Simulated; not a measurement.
# Formation energy and levels of the vacancy V_O (site 1) in Li5SbO5 (C2/m), part 2 of 2

Wanted: the transition levels of a vacancy in Li5SbO5 (C2/m), from a cell of 88 host atoms with 1 O taken out.

Place-levels on PBEsol runs: charge-transition levels and formation energies with image-charge correction and potential alignment at the atomic sites.

So far. Step 3 (place-levels, PBEsol): Under PBEsol the gap is 3.13 eV, (+2/+1) 1.28, (+1/0) 1.31, (0/−1) 3.13 (with band filling) eV.

## 3. place-levels, PBEsol (continued)

Chemical potentials of the elements' reference phases, run alike. Formation energies (elemental references), with the Fermi level at the valence top and at the conduction bottom (gap 3.13 eV):

| charge | at valence top (eV) | at conduction bottom (eV) | correction included (eV) |
| --- | --- | --- | --- |
| +2 | 1.58 | 7.83 | 0.54 |
| +1 | 2.86 | 5.98 | 0.11 |
| 0 | 4.17 | 4.17 | 0.00 |
| −1 | 7.29 | 4.17 | -0.43 |

```csv
Fermi level (eV),lowest formation energy (eV)
0.00,1.58
0.28,2.15
0.57,2.72
0.85,3.28
1.14,3.85
1.42,4.17
1.71,4.17
1.99,4.17
2.27,4.17
2.56,4.17
2.84,4.17
3.13,4.17
```

## 4. The same at the relaxations' own k-points

The relaxations' own energies give the levels at their sampling, for comparison.

The input, levels.relax_mesh.yaml:

```yaml
host:
  run: host.relax.run
states: [qm1_M1.relax.run, q0.relax.run, qp1_M1.relax.run, qp2.relax.run]
chemical_potentials:
  O:
    energy: -558.282649
    dataset: "<sha256 of the dataset>"
```

Started as:

```
$ dft place-levels levels.relax_mesh.yaml -- --threads 4 --pin off --max-ram 7536MiB
```

Numbers of over 12 decimals in the logs are rounded to 6 here.

The log of the run:

```text
(+2/+1) 1.301 eV above the valence edge, 1.816 eV under the conduction edge
(+1/0) 1.311 eV above the valence edge, 1.806 eV under the conduction edge
[...]
formation energy of charge +2: +1.549 eV with the Fermi level at the valence edge
formation energy of charge +1: +2.849 eV with the Fermi level at the valence edge
formation energy of charge 0: +4.160 eV with the Fermi level at the valence edge
formation energy of charge -1: +7.356 eV with the Fermi level at the valence edge
  edges by pbesol, gap 3.117 eV; the host is sampled to repeats of 8.06 Å
[... the lines on each state left out ...]
```

Elapsed: 0.14 s, on 4 threads of Arm Neoverse V2, shared host.

Levels between neighbouring charges, in eV above the valence top:

|  | gap (eV) | (+2/+1) | (+1/0) | (0/−1) |
| --- | --- | --- | --- | --- |
| one point at (¼, ¼, ¼) | 3.12 | 1.30 | 1.31 | 3.20 |
| a 2×2×2 shifted mesh | 3.13 | 1.28 | 1.31 | 3.13 |

Going from one point at (¼, ¼, ¼) to a 2×2×2 shifted mesh moves the levels that carry no band-filling term by up to 0.03 eV and formation energies against the elements by up to 0.06 eV; band-filling terms, which differ between samplings, are in these energies.

## 5. place-levels, r2SCAN

r2SCAN on the same structure is run to see how far the result rests on the functional, though not on the errors that semilocal functionals share; the sampling changes too, to one point at (¼, ¼, ¼), so differences hold both changes.

The input, qm1_M1.r2scan/input.yaml:

```yaml
crystal:
  checkpoint: "../qm1_M1.relax.run"
  host: checkpoint
total_charge: -1
basis:
  ecutwfc: 500
  xc_grid: 2
hamiltonian:
  xc: r2scan
kpoints:
  mp_grid: { grid: [1, 1, 1], shift: [0.25, 0.25, 0.25] }
magnetization:
  spin_polarized: true
  initial_magnetization: 1
  spin_locking: { lock_magnetization: hard }
scf:
  occupations: { method: fermi_dirac, width: 0.01 }
  max_iter: 100
output:
  forces: true
  eigenvalues: true
  charged_corrections:
    epsilon: [3.28, 3.42, 3.24]
    static_epsilon: [[14.06, 0.0, 0.71], [0.0, 11.71, 0.0], [0.71, 0.0, 10.3]]
    defect_position: [0.572513, 0.572513, 0.412881]
checkpoint:
  write: "../qm1_M1.r2scan.run"
  compress: false
  write_wavefunctions: false
  write_every: 100000
```

Elapsed: 1.7 min, on 4 threads; peak memory 4 GiB.

The input, levels.r2scan.yaml:

```yaml
host:
  run: host.r2scan.run
states: [qm1_M1.r2scan.run, q0.r2scan.run, qp1_M1.r2scan.run, qp2.r2scan.run]
geometry_from:
  qm1_M1.r2scan.run: qm1_M1.relax.run
  q0.r2scan.run: q0.relax.run
  qp1_M1.r2scan.run: qp1_M1.relax.run
  qp2.r2scan.run: qp2.relax.run
  host.r2scan.run: host.relax.run
chemical_potentials:
  O:
    energy: -565.983079
    dataset: "<sha256 of the dataset>"
```

Started as:

```
$ dft place-levels levels.r2scan.yaml -- --threads 4 --pin off --max-ram 7536MiB
```

The log of the run:

```text
(+2/+1) 1.503 eV above the valence edge, 2.265 eV under the conduction edge
(+1/0) 1.649 eV above the valence edge, 2.119 eV under the conduction edge
[...]
formation energy of charge +2: +1.434 eV with the Fermi level at the valence edge
formation energy of charge +1: +2.937 eV with the Fermi level at the valence edge
formation energy of charge 0: +4.586 eV with the Fermi level at the valence edge
formation energy of charge -1: +8.542 eV with the Fermi level at the valence edge
  edges by r2scan, gap 3.768 eV; the host is sampled to repeats of 8.06 Å
[... the lines on each state left out ...]
```

The job ended after 0.24 s (4 threads).

Under r2SCAN the gap is 3.77 eV, (+2/+1) 1.50, (+1/0) 1.65, (0/−1) 3.96 (outside the gap) (with band filling) eV.

## 6. The ladder

Levels between neighbouring charges, in eV above each run's own valence top:

|  | gap (eV) | (+2/+1) | (+1/0) | (0/−1) | CPU time a state at this stage (restarts are quicker than cold starts) |
| --- | --- | --- | --- | --- | --- |
| PBEsol, 2×2×2 shifted mesh | 3.13 | 1.28 | 1.31 | 3.13 | 10 min |
| r2SCAN on PBEsol structures, (¼, ¼, ¼) | 3.77 | 1.50 | 1.65 | 3.96 | 4.4 min |

## 7. What came out

```yaml
gap_of_the_host: 3.13 eV (PBEsol)
level_plus_2_plus_1: 1.28 eV above the valence top
level_plus_1_over_0: 1.31 eV above the valence top
level_0_minus_1: 3.13 eV above the valence top, at the conduction bottom (3.73 eV above the valence top without the band-filling term)
lowest_of_the_charges_placed_just_above_the_valence_top_0p02_ev: +2
lowest_of_the_charges_placed_just_below_the_conduction_bottom_0p02_ev: 0
lowest_formation_energy_at_mid_gap_of_the_charges_run_elemental_references: 4.17 eV
```

Of the charges placed (−1, 0, +1 and +2), the lowest changes at 1.28 eV (+2/+1) and 1.31 eV (+1/0) above the valence top, in a gap of 3.13 eV. Charges above +2 were not placed, so these runs say nothing of levels that involve them. States placed: +2 at 0 μB; +1 at 1 μB; 0 at 0 μB; −1 at 1 μB. Other spin states or structures, where not listed, weren't placed. The program finds carriers beyond a band edge of the host and adds a band-filling term at charge −1 (-0.61 eV); steps to such a charge show no bound level, and a defect level inside a band would be read the same way. Going from one point at (¼, ¼, ¼) to a 2×2×2 shifted mesh moves the levels that carry no band-filling term by up to 0.03 eV and formation energies against the elements by up to 0.06 eV; band-filling terms, which differ between samplings, are in these energies. What this leaves open: the images are only 8.1 Å apart; PBEsol makes the gap too small and tends to spread out bound carriers; where a gas molecule sets a chemical potential or the host's formation energy, its binding is uncorrected; spin–orbit coupling, which can matter with heavy atoms, is left out; force components of up to 0.11 eV/Å remain in a run at the final settings.

[Logs are printed without paths, hosts, clocks, repeated set-up lines and the standing remarks that a program may print on its own settings, such as how far it seeks lower states.]

[Hosts, paths, dates, database ids (printed as entryN), source tags and the programs' standing remarks are cut or masked in the printed files.]

[Where a table of states has a column of steps, it counts the stored structures, which are thinned; the runs took as many ionic steps or more.]

[A defect's name tells the site on which it was built; relaxed atoms can leave that site.]

[For some hosts the program warned that the k-mesh of the response run may be too coarse for force constants and the static dielectric constant; such warnings are not shown here.]
